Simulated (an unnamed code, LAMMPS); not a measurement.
# Charge trapping in a frame of liquid Na2CO3 from 1100 K (108 atoms)

Aim: add and remove one electron in a frame of liquid Na2CO3 from 1100 K (108 atoms), with atoms held and relaxed, and read trapping energy and localisation.

Method: Kohn-Sham DFT, r2SCAN, PAW (set soft_2), plane waves, in the unnamed code.

### 1. Starting point

The cell holds 108 atoms: 18 C, 54 O and 36 Na. Its edges and angles: a = 11.684 Å, b = 11.684 Å, c = 11.684 Å, α = 90.0°, β = 90.0°, γ = 90.0°. 36 Na+, 18 CO3 2- placed at random, at 1.99 g/cm³; overlaps pushed apart, then 10 ps at 1500 K with harmonic planar carbonate ions with charges +1 on C and -1 on O; Joung-Cheatham ions (J. Phys. Chem. B 112, 9020 (2008)); charges of ions scaled by 0.8. Snapshot after 20 ps at 1100 K and fixed volume.

Limits known from the start: The starting topology of bonds comes from the classical model, and needn't be the one that DFT or experiment would give. Only the Γ point is sampled, in a cell whose shortest periodic width is 12 Å. The liquid is relaxed first, so the results are those of a frozen frame at zero temperature.

### 2. Single point at the start

A single point comes first, to see the forces before anything moves.

File input.yaml:

```yaml
crystal:
  lattice:
    - [11.6842, 0.0, 0.0]
    - [0.0, 11.6842, 0.0]
    - [0.0, 0.0, 11.6842]
  atoms:
    - { symbol: C, position: [0.75707, 0.52412, 0.25809] }
    - { symbol: O, position: [0.77656, 0.41683, 0.24691] }
    - { symbol: O, position: [0.68928, 0.54098, 0.33517] }
    - { symbol: O, position: [0.79471, 0.60468, 0.20077] }
    - { symbol: C, position: [0.68802, 0.26366, 0.5198] }
    - { symbol: O, position: [0.7907, 0.24173, 0.53524] }
    - { symbol: O, position: [0.64348, 0.21727, 0.4422] }
    - { symbol: O, position: [0.63031, 0.33236, 0.57477] }
    - { symbol: C, position: [0.20472, 0.01242, 0.01785] }
    - { symbol: O, position: [0.13737, 0.00713, 0.93086] }
    - { symbol: O, position: [0.3014, 0.04663, 0.0007] }
    - { symbol: O, position: [0.155, 0.03863, 0.11153] }
    - { symbol: C, position: [0.91134, 0.85376, 0.88532] }
    - { symbol: O, position: [0.93385, 0.81542, 0.78802] }
    - { symbol: O, position: [0.911, 0.79277, 0.97444] }
    - { symbol: O, position: [0.84596, 0.94564, 0.88916] }
    - { symbol: C, position: [0.18625, 0.33309, 0.23075] }
    - { symbol: O, position: [0.27499, 0.31242, 0.28634] }
    - { symbol: O, position: [0.18778, 0.3645, 0.12649] }
    - { symbol: O, position: [0.09676, 0.34497, 0.2793] }
    - { symbol: C, position: [0.12265, 0.67486, 0.25053] }
    - { symbol: O, position: [0.11565, 0.78616, 0.24714] }
    - { symbol: O, position: [0.08651, 0.6197, 0.15446] }
    - { symbol: O, position: [0.15321, 0.61955, 0.33464] }
    - { symbol: C, position: [0.538, 0.28246, 0.07991] }
    - { symbol: O, position: [0.50136, 0.38931, 0.06762] }
    - { symbol: O, position: [0.61266, 0.25412, 0.00769] }
    - { symbol: O, position: [0.5367, 0.23454, 0.17826] }
    - { symbol: C, position: [0.37742, 0.05196, 0.41538] }
    - { symbol: O, position: [0.29593, 0.97301, 0.39718] }
    - { symbol: O, position: [0.37015, 0.15109, 0.46551] }
    - { symbol: O, position: [0.47717, 0.0136, 0.4069] }
    - { symbol: C, position: [0.93965, 0.32627, 0.89683] }
    - { symbol: O, position: [0.91756, 0.42141, 0.9401] }
    - { symbol: O, position: [0.84819, 0.26481, 0.86233] }
    - { symbol: O, position: [0.03605, 0.29277, 0.88442] }
    - { symbol: C, position: [0.62836, 0.85272, 0.60549] }
    - { symbol: O, position: [0.53377, 0.89048, 0.64761] }
    - { symbol: O, position: [0.63458, 0.77415, 0.52314] }
    - { symbol: O, position: [0.70102, 0.92238, 0.60167] }
    - { symbol: C, position: [0.29959, 0.27359, 0.71993] }
    - { symbol: O, position: [0.30036, 0.32402, 0.81432] }
    - { symbol: O, position: [0.35727, 0.18469, 0.69827] }
    - { symbol: O, position: [0.27551, 0.32244, 0.6349] }
    - { symbol: C, position: [0.86499, 0.06925, 0.24835] }
    - { symbol: O, position: [0.88138, 0.11334, 0.3509] }
    - { symbol: O, position: [0.85056, 0.13637, 0.16519] }
    - { symbol: O, position: [0.84189, 0.96302, 0.24295] }
    - { symbol: C, position: [0.95727, 0.48864, 0.57025] }
    - { symbol: O, position: [0.06072, 0.45515, 0.55321] }
    - { symbol: O, position: [0.92517, 0.4836, 0.67312] }
    - { symbol: O, position: [0.8891, 0.53459, 0.50952] }
    - { symbol: C, position: [0.63771, 0.60325, 0.7821] }
    - { symbol: O, position: [0.71845, 0.65612, 0.73238] }
    - { symbol: O, position: [0.635, 0.62326, 0.88539] }
    - { symbol: O, position: [0.6031, 0.5187, 0.74698] }
    - { symbol: C, position: [0.05407, 0.93226, 0.59319] }
    - { symbol: O, position: [0.15518, 0.90944, 0.6202] }
    - { symbol: O, position: [0.03622, 0.03639, 0.57699] }
    - { symbol: O, position: [0.00295, 0.86354, 0.53412] }
    - { symbol: C, position: [0.37064, 0.59699, 0.44202] }
    - { symbol: O, position: [0.45187, 0.53124, 0.39871] }
    - { symbol: O, position: [0.37823, 0.70186, 0.42194] }
    - { symbol: O, position: [0.33082, 0.56983, 0.53323] }
    - { symbol: C, position: [0.22948, 0.60696, 0.86967] }
    - { symbol: O, position: [0.29305, 0.67457, 0.8025] }
    - { symbol: O, position: [0.13213, 0.57027, 0.83642] }
    - { symbol: O, position: [0.26702, 0.60755, 0.96776] }
    - { symbol: C, position: [0.53648, 0.86355, 0.08994] }
    - { symbol: O, position: [0.59073, 0.87646, 0.18385] }
    - { symbol: O, position: [0.448, 0.81283, 0.09063] }
    - { symbol: O, position: [0.59144, 0.89579, 0.99926] }
    - { symbol: Na, position: [0.84379, 0.04785, 0.54178] }
    - { symbol: Na, position: [0.43815, 0.07389, 0.16334] }
    - { symbol: Na, position: [0.32812, 0.93565, 0.84699] }
    - { symbol: Na, position: [0.52829, 0.34243, 0.82284] }
    - { symbol: Na, position: [0.34683, 0.48031, 0.13403] }
    - { symbol: Na, position: [0.50858, 0.08602, 0.58316] }
    [... 24 atom lines left out ...]
    - { symbol: Na, position: [0.72063, 0.44336, 0.03834] }
    - { symbol: Na, position: [0.72619, 0.09828, 0.91462] }
    - { symbol: Na, position: [0.91896, 0.35344, 0.13927] }
    - { symbol: Na, position: [0.62992, 0.54404, 0.53749] }
    - { symbol: Na, position: [0.12431, 0.17748, 0.37944] }
    - { symbol: Na, position: [0.21566, 0.09537, 0.57968] }
kpoints:
  mp_grid: { grid: [1, 1, 1] }
hamiltonian:
  xc: r2scan
scf:
  occupations: { method: fixed }
output:
  forces: true
```

The run is started by

```
> dft run input.yaml --threads 8 --pin off --max-ram 15872MiB --backend cpu --events-out ev --progress --plain --runs-dir out
```

Numbers of over 12 decimals in the logs are rounded to 6 here.

The log of the run:

```text
[...]
Pseudopotentials: kind: paw
Pseudopotential: C, paw, valence charge 4, recommended cutoff 500 eV (meta_gga), C.paw
Pseudopotential: O, paw, valence charge 6, recommended cutoff 500 eV (meta_gga), O.paw
Pseudopotential: Na, paw, valence charge 9, recommended cutoff 500 eV (meta_gga), Na.paw
[... 6 lines on functional and potentials left out ...]
Crystal: 108 atoms, lattice volume = 1595.133 Å³
Basis set: ecut = 500 eV, 40483 PW (Γ), exchange–correlation on 360×360×360 points (64 copies of the dense FFT grid, shifted against one another)
Bands: 468, of which v1, the nominal top of the filled ones, is band 360 counted from 1 (359 counted from 0)
Symmetry: 1 space group operations
Space group: P1 (ITA 1), of the structure as read, at distance tolerance 1.2e-4 Å
k-points: 1
[... 10 lines on functional and potentials left out ...]
Initial density: superposition of atomic densities (neutral atoms: chi_scale 0, normalization atom), corrected by the library's trained network
Initial wavefunctions: pseudopotential atomic-orbital guess
[...]
SCF iter   1: F=—  HF=-88851.049676 eV  |F-HF|=—  |Δ(HF+E_count)|=         —  Δρ=1.01e-2  dr2=1.29e0  dr2_τ=1.13e1  ethr=1.77e-3  ⟨swp⟩=5.0  Hψ=1417  notcnv=0  defer=106
preconditioner: auto → Resta (q_TF=auto, 2.390 Å⁻¹)  ε∞=2.2  [insulator: Δε(μ)=2.833 eV  Ē_g=21.623 eV  n_scr=364 (ndim 8)  ℏωp=23.7 eV  f_vac=0.269  ε∞_Penn≈2.2]
[...]
SCF iter   9: F=—  HF=-88852.536334 eV  |F-HF|=—  |Δ(HF+E_count)|=   1.41e-6  Δρ=3.56e-6  dr2=2.31e-7  dr2_τ=2.56e-8  ethr=2.85e-10  ⟨swp⟩=2.0  Hψ=693  notcnv=0  defer=100
SCF iter  10: F=-88852.536334 eV  HF=-88852.536334 eV  |F-HF|=5.82e-10  |Δ(HF+E_count)|=   3.16e-7  Δρ=2.30e-6  dr2=7.47e-8  dr2_τ=9.74e-9  ethr=1.39e-11  ⟨swp⟩=4.0  Hψ=1350  notcnv=0
SCF 1 converged in 10 iterations: F = -88852.536334 eV  dr2 = 7.47e-8
[...]
SCF converged after 10 iterations
Free energy (F): -88852.536334 eV
Harris-Foulkes:  -88852.536334 eV  (|F-HF|=5.82e-10)
Internal energy: -88852.536334 eV  (E = F + TS)
E sigma→0 (E₀):  -88852.536334 eV
Fermi energy:    2.411298 eV
--- Per-component energies (eV) ---
[...]
Σ components = -88852.536334   (vs F -88852.536334, Δ=0.00e0)
--- Forces (eV/Å), atoms counted from 1 ---
  atom   1  C     -1.24520612    -0.04663064     0.61925616
  atom   2  O      3.18565230    -2.16817032    -2.45105722
  atom   3  O     -3.20462370     2.12648740     4.14226838
  atom   4  O      2.11488213     1.05217268    -2.21630142
[...]
atom 108  Na     0.84162471    -0.14215951     0.41122584
  max |Σ_I F_I| component: 1.94e-4 eV/Å
```

Run time: 25 s. Hardware: 8 threads of AMD EPYC 7B13 (Zen 3), shared host; peak memory 4.6 GiB.

The r.m.s. force at the start is 2.5 eV/Å.

### 3. Relaxation

The atoms are relaxed in the fixed cell, aiming at the force tolerance of the input.

File input.yaml:

```yaml
crystal:
  lattice:
    - [11.6842, 0.0, 0.0]
    - [0.0, 11.6842, 0.0]
    - [0.0, 0.0, 11.6842]
  atoms:
    [... the 108 atom lines of step 2 ...]
kpoints:
  mp_grid: { grid: [1, 1, 1] }
hamiltonian:
  xc: r2scan
scf:
  occupations: { method: fixed }
output:
  forces: true
relax:
  f_tol: 0.06
  max_steps: 150
```

The log of the run:

```text
[...]
Crystal: 108 atoms, lattice volume = 1595.133 Å³
Basis set: ecut = 500 eV, 40483 PW (Γ), exchange–correlation on 360×360×360 points (64 copies of the dense FFT grid, shifted against one another)
Bands: 468, of which v1, the nominal top of the filled ones, is band 360 counted from 1 (359 counted from 0)
Symmetry: 1 space group operations
[...]
k-points: 1
[...]
SCF iter   1: F=—  HF=-88851.049682 eV  |F-HF|=—  |Δ(HF+E_count)|=         —  Δρ=1.01e-2  dr2=1.29e0  dr2_τ=1.13e1  ethr=1.77e-3  ⟨swp⟩=5.0  Hψ=1417  notcnv=0  defer=106
[...]
SCF iter   7: F=—  HF=-88852.536322 eV  |F-HF|=—  |Δ(HF+E_count)|=   1.27e-4  Δρ=2.87e-5  dr2=1.22e-5  dr2_τ=1.40e-6  ethr=1.70e-8  ⟨swp⟩=2.0  Hψ=682  notcnv=0  defer=106
SCF iter   8: F=-88852.536333 eV  HF=-88852.536332 eV  |F-HF|=9.64e-7  |Δ(HF+E_count)|=   9.96e-6  Δρ=1.13e-5  dr2=2.05e-6  dr2_τ=2.79e-7  ethr=1.69e-9  ⟨swp⟩=3.0  Hψ=1156  notcnv=0
SCF 1 converged in 8 iterations: F = -88852.536333 eV  dr2 = 2.05e-6
[...]
relax step   1: F+E_penalty+E_count = -88852.53633337 eV  Δ(F+E_penalty+E_count) = +0.000e0 eV  max|allowed force component| = 1.036e1 eV/Å  Δτ_max = 0.0000 Å  (8 SCF iters, dr2 threshold 9.00e-5 eV, accepted)
[...]
relax step   2: F+E_penalty+E_count = -88865.93159358 eV  Δ(F+E_penalty+E_count) = -1.340e1 eV  max|allowed force component| = 2.871e0 eV/Å  Δτ_max = 0.1949 Å  (7 SCF iters, dr2 threshold 1.00e-4 eV, accepted)
[...]
relax step   3: F+E_penalty+E_count = -88869.34423105 eV  Δ(F+E_penalty+E_count) = -3.413e0 eV  max|allowed force component| = 2.249e0 eV/Å  Δτ_max = 0.2000 Å  (7 SCF iters, dr2 threshold 1.00e-4 eV, accepted)
relax step   4: F+E_penalty+E_count = -88872.04285741 eV  Δ(F+E_penalty+E_count) = -2.699e0 eV  max|allowed force component| = 1.013e0 eV/Å  Δτ_max = 0.1952 Å  (7 SCF iters, dr2 threshold 1.00e-4 eV, accepted)
relax step   5: F+E_penalty+E_count = -88873.11825519 eV  Δ(F+E_penalty+E_count) = -1.075e0 eV  max|allowed force component| = 1.273e0 eV/Å  Δτ_max = 0.1924 Å  (7 SCF iters, dr2 threshold 1.00e-4 eV, accepted)
relax step   6: F+E_penalty+E_count = -88873.73620092 eV  Δ(F+E_penalty+E_count) = -6.179e-1 eV  max|allowed force component| = 1.019e0 eV/Å  Δτ_max = 0.1956 Å  (7 SCF iters, dr2 threshold 1.00e-4 eV, accepted)
relax step   7: F+E_penalty+E_count = -88874.22476616 eV  Δ(F+E_penalty+E_count) = -4.886e-1 eV  max|allowed force component| = 7.729e-1 eV/Å  Δτ_max = 0.1947 Å  (7 SCF iters, dr2 threshold 1.00e-4 eV, accepted)
relax step   8: F+E_penalty+E_count = -88874.63546459 eV  Δ(F+E_penalty+E_count) = -4.107e-1 eV  max|allowed force component| = 5.621e-1 eV/Å  Δτ_max = 0.2000 Å  (7 SCF iters, dr2 threshold 1.00e-4 eV, accepted)
relax step   9: F+E_penalty+E_count = -88874.99703664 eV  Δ(F+E_penalty+E_count) = -3.616e-1 eV  max|allowed force component| = 6.875e-1 eV/Å  Δτ_max = 0.1928 Å  (7 SCF iters, dr2 threshold 1.00e-4 eV, accepted)
relax step  10: F+E_penalty+E_count = -88875.34257628 eV  Δ(F+E_penalty+E_count) = -3.455e-1 eV  max|allowed force component| = 6.234e-1 eV/Å  Δτ_max = 0.2000 Å  (7 SCF iters, dr2 threshold 1.00e-4 eV, accepted)
relax step  11: F+E_penalty+E_count = -88875.62194198 eV  Δ(F+E_penalty+E_count) = -2.794e-1 eV  max|allowed force component| = 7.436e-1 eV/Å  Δτ_max = 0.1952 Å  (7 SCF iters, dr2 threshold 1.00e-4 eV, accepted)
relax step  12: F+E_penalty+E_count = -88875.83387531 eV  Δ(F+E_penalty+E_count) = -2.119e-1 eV  max|allowed force component| = 7.235e-1 eV/Å  Δτ_max = 0.2000 Å  (7 SCF iters, dr2 threshold 1.00e-4 eV, accepted)
relax step  13: F+E_penalty+E_count = -88876.04882532 eV  Δ(F+E_penalty+E_count) = -2.150e-1 eV  max|allowed force component| = 5.531e-1 eV/Å  Δτ_max = 0.1954 Å  (7 SCF iters, dr2 threshold 1.00e-4 eV, accepted)
relax step  14: F+E_penalty+E_count = -88876.32849324 eV  Δ(F+E_penalty+E_count) = -2.797e-1 eV  max|allowed force component| = 4.346e-1 eV/Å  Δτ_max = 0.2000 Å  (7 SCF iters, dr2 threshold 1.00e-4 eV, accepted)
relax step  15: F+E_penalty+E_count = -88876.55141323 eV  Δ(F+E_penalty+E_count) = -2.229e-1 eV  max|allowed force component| = 5.649e-1 eV/Å  Δτ_max = 0.1948 Å  (7 SCF iters, dr2 threshold 1.00e-4 eV, accepted)
relax step  16: F+E_penalty+E_count = -88876.68048473 eV  Δ(F+E_penalty+E_count) = -1.291e-1 eV  max|allowed force component| = 8.789e-1 eV/Å  Δτ_max = 0.1956 Å  (7 SCF iters, dr2 threshold 1.00e-4 eV, accepted)
relax step  17: F+E_penalty+E_count = -88876.97005277 eV  Δ(F+E_penalty+E_count) = -2.896e-1 eV  max|allowed force component| = 3.572e-1 eV/Å  Δτ_max = 0.2000 Å  (7 SCF iters, dr2 threshold 1.00e-4 eV, accepted)
relax step  18: F+E_penalty+E_count = -88877.07192627 eV  Δ(F+E_penalty+E_count) = -1.019e-1 eV  max|allowed force component| = 2.722e-1 eV/Å  Δτ_max = 0.2000 Å  (7 SCF iters, dr2 threshold 2.11e-5 eV, accepted)
relax step  19: F+E_penalty+E_count = -88877.10164372 eV  Δ(F+E_penalty+E_count) = -2.972e-2 eV  max|allowed force component| = 1.834e-1 eV/Å  Δτ_max = 0.0417 Å  (7 SCF iters, dr2 threshold 1.22e-5 eV, accepted)
relax step  20: F+E_penalty+E_count = -88877.17257684 eV  Δ(F+E_penalty+E_count) = -7.093e-2 eV  max|allowed force component| = 5.325e-2 eV/Å  Δτ_max = 0.2000 Å  (7 SCF iters, dr2 threshold 1.53e-5 eV, accepted)
relax step  21: F+E_penalty+E_count = -88877.17257944 eV  Δ(F+E_penalty+E_count) = -2.593e-6 eV  max|allowed force component| = 5.350e-2 eV/Å  Δτ_max = 0.0000 Å  (4 SCF iters, accepted)
relax step  22: F+E_penalty+E_count = -88877.19855516 eV  Δ(F+E_penalty+E_count) = -2.598e-2 eV  max|allowed force component| = 5.305e-1 eV/Å  Δτ_max = 0.1986 Å  (10 SCF iters, accepted)
relax step  23: F+E_penalty+E_count = -88877.22537851 eV  Δ(F+E_penalty+E_count) = -2.682e-2 eV  max|allowed force component| = 4.781e-1 eV/Å  Δτ_max = 0.0738 Å  (6 SCF iters, dr2 threshold 1.00e-4 eV, accepted)
relax step  24: F+E_penalty+E_count = -88877.29893954 eV  Δ(F+E_penalty+E_count) = -7.356e-2 eV  max|allowed force component| = 2.507e-1 eV/Å  Δτ_max = 0.2000 Å  (7 SCF iters, dr2 threshold 1.00e-4 eV, accepted)
relax step  25: F+E_penalty+E_count = -88877.34237407 eV  Δ(F+E_penalty+E_count) = -4.343e-2 eV  max|allowed force component| = 5.209e-1 eV/Å  Δτ_max = 0.1931 Å  (7 SCF iters, dr2 threshold 1.73e-5 eV, accepted)
relax step  26: F+E_penalty+E_count = -88877.43579499 eV  Δ(F+E_penalty+E_count) = -9.342e-2 eV  max|allowed force component| = 3.101e-1 eV/Å  Δτ_max = 0.2000 Å  (7 SCF iters, dr2 threshold 7.46e-5 eV, accepted)
relax step  27: F+E_penalty+E_count = -88877.48252359 eV  Δ(F+E_penalty+E_count) = -4.673e-2 eV  max|allowed force component| = 3.278e-1 eV/Å  Δτ_max = 0.1907 Å  (7 SCF iters, dr2 threshold 3.41e-5 eV, accepted)
relax step  28: F+E_penalty+E_count = -88877.47356069 eV  Δ(F+E_penalty+E_count) = +8.963e-3 eV  max|allowed force component| = 5.713e-1 eV/Å  Δτ_max = 0.1723 Å  (7 SCF iters, dr2 threshold 3.81e-5 eV, rejected (line search))
relax step  29: F+E_penalty+E_count = -88877.52228501 eV  Δ(F+E_penalty+E_count) = -3.976e-2 eV  max|allowed force component| = 1.470e-1 eV/Å  Δτ_max = 0.0862 Å  (9 SCF iters, accepted)
relax step  30: F+E_penalty+E_count = -88877.53947797 eV  Δ(F+E_penalty+E_count) = -1.719e-2 eV  max|allowed force component| = 4.542e-2 eV/Å  Δτ_max = 0.1000 Å  (7 SCF iters, dr2 threshold 4.34e-6 eV, accepted)
relax step  31: F+E_penalty+E_count = -88877.53947853 eV  Δ(F+E_penalty+E_count) = -5.556e-7 eV  max|allowed force component| = 4.540e-2 eV/Å  Δτ_max = 0.0000 Å  (4 SCF iters, accepted)
relax step  32: F+E_penalty+E_count = -88877.54980992 eV  Δ(F+E_penalty+E_count) = -1.033e-2 eV  max|allowed force component| = 2.991e-1 eV/Å  Δτ_max = 0.1487 Å  (10 SCF iters, accepted)
relax step  33: F+E_penalty+E_count = -88877.55414756 eV  Δ(F+E_penalty+E_count) = -4.338e-3 eV  max|allowed force component| = 2.957e-1 eV/Å  Δτ_max = 0.0447 Å  (5 SCF iters, dr2 threshold 8.94e-5 eV, accepted)
relax step  34: F+E_penalty+E_count = -88877.57881922 eV  Δ(F+E_penalty+E_count) = -2.467e-2 eV  max|allowed force component| = 1.156e-1 eV/Å  Δτ_max = 0.2000 Å  (7 SCF iters, dr2 threshold 8.54e-5 eV, accepted)
relax step  35: F+E_penalty+E_count = -88877.57755659 eV  Δ(F+E_penalty+E_count) = +1.263e-3 eV  max|allowed force component| = 6.734e-1 eV/Å  Δτ_max = 0.1955 Å  (10 SCF iters, rejected (line search))
relax step  36: F+E_penalty+E_count = -88877.59685299 eV  Δ(F+E_penalty+E_count) = -1.803e-2 eV  max|allowed force component| = 9.150e-2 eV/Å  Δτ_max = 0.0978 Å  (9 SCF iters, accepted)
relax step  37: F+E_penalty+E_count = -88877.60964383 eV  Δ(F+E_penalty+E_count) = -1.279e-2 eV  max|allowed force component| = 2.677e-1 eV/Å  Δτ_max = 0.0998 Å  (9 SCF iters, accepted)
relax step  38: F+E_penalty+E_count = -88877.60977452 eV  Δ(F+E_penalty+E_count) = -1.307e-4 eV  max|allowed force component| = 6.913e-1 eV/Å  Δτ_max = 0.1462 Å  (7 SCF iters, dr2 threshold 4.49e-5 eV, accepted)
relax step  39: F+E_penalty+E_count = -88877.62061198 eV  Δ(F+E_penalty+E_count) = -1.084e-2 eV  max|allowed force component| = 4.104e-1 eV/Å  Δτ_max = 0.0336 Å  (5 SCF iters, dr2 threshold 1.00e-4 eV, accepted)
relax step  40: F+E_penalty+E_count = -88877.64114508 eV  Δ(F+E_penalty+E_count) = -2.053e-2 eV  max|allowed force component| = 5.315e-2 eV/Å  Δτ_max = 0.2000 Å  (7 SCF iters, dr2 threshold 5.94e-5 eV, accepted)
relax step  41: F+E_penalty+E_count = -88877.64114692 eV  Δ(F+E_penalty+E_count) = -1.842e-6 eV  max|allowed force component| = 5.377e-2 eV/Å  Δτ_max = 0.0000 Å  (4 SCF iters, accepted)
relax step  42: F+E_penalty+E_count = -88877.64290661 eV  Δ(F+E_penalty+E_count) = -1.760e-3 eV  max|allowed force component| = 3.762e-1 eV/Å  Δτ_max = 0.0905 Å  (9 SCF iters, accepted)
relax step  43: F+E_penalty+E_count = -88877.65173130 eV  Δ(F+E_penalty+E_count) = -8.825e-3 eV  max|allowed force component| = 1.400e-1 eV/Å  Δτ_max = 0.2000 Å  (7 SCF iters, dr2 threshold 1.00e-4 eV, accepted)
[...]
relax step  44: F+E_penalty+E_count = -88877.65729704 eV  Δ(F+E_penalty+E_count) = -5.566e-3 eV  max|allowed force component| = 3.119e-2 eV/Å  Δτ_max = 0.0443 Å  (9 SCF iters, accepted)
[...]
SCF iter   2: F=-88877.657297 eV  HF=-88877.657297 eV  |F-HF|=3.77e-9  |Δ(HF+E_count)|=   3.36e-9  Δρ=4.59e-7  dr2=3.29e-9  dr2_τ=6.69e-10  ethr=2.32e-12  ⟨swp⟩=3.0  Hψ=1030  notcnv=0
SCF 45 converged in 2 iterations: F = -88877.657297 eV  dr2 = 3.29e-9
SCF converged after 2 iterations
Free energy (F): -88877.657297 eV
[...]
Internal energy: -88877.657297 eV  (E = F + TS)
E sigma→0 (E₀):  -88877.657297 eV
Fermi energy:    1.707436 eV
[...]
Σ components = -88877.657297   (vs F -88877.657297, Δ=0.00e0)
--- Forces (eV/Å), atoms counted from 1 ---
  atom   1  C      0.00581579    -0.00899211    -0.01023730
  atom   2  O     -0.00286574     0.00710031     0.00840291
  atom   3  O     -0.00384521     0.00246247     0.01001425
  atom   4  O     -0.00044401    -0.00148893     0.00069952
[...]
atom 108  Na     0.00036918     0.00381819     0.00283902
  max |Σ_I F_I| component: 4.69e-4 eV/Å
--- Relaxed structure (44 steps of the walk, 42 accepted, 0 SCFs on fresh bases) ---
  F+E_penalty+E_count = -88877.65729704 eV   max|allowed force component| = 3.119e-2 eV/Å
  atoms:
    - { symbol: C, position: [0.753377, 0.590586, 0.268394] }
    - { symbol: O, position: [0.772879, 0.498351, 0.208824] }
    - { symbol: O, position: [0.668728, 0.593234, 0.338322] }
    - { symbol: O, position: [0.821911, 0.676701, 0.258972] }
[...]
- { symbol: Na, position: [0.214592, 0.064141, 0.588700] }
```

Run time: 14 min. Hardware: 8 threads; peak memory 4.6 GiB; 1.7 h of CPU time.

The relaxation converged after 44 steps, 25.1 eV below its start, with a largest force component of 0.031 eV/Å.

[end of part 1 of 5]

[Logs are printed without paths, hosts, clocks, repeated set-up lines and the standing remarks that a program may print on its own settings, such as how far it seeks lower states.]

[Hosts, paths, dates, database ids (printed as entryN), source tags and the programs' standing remarks are cut or masked in the printed files.]
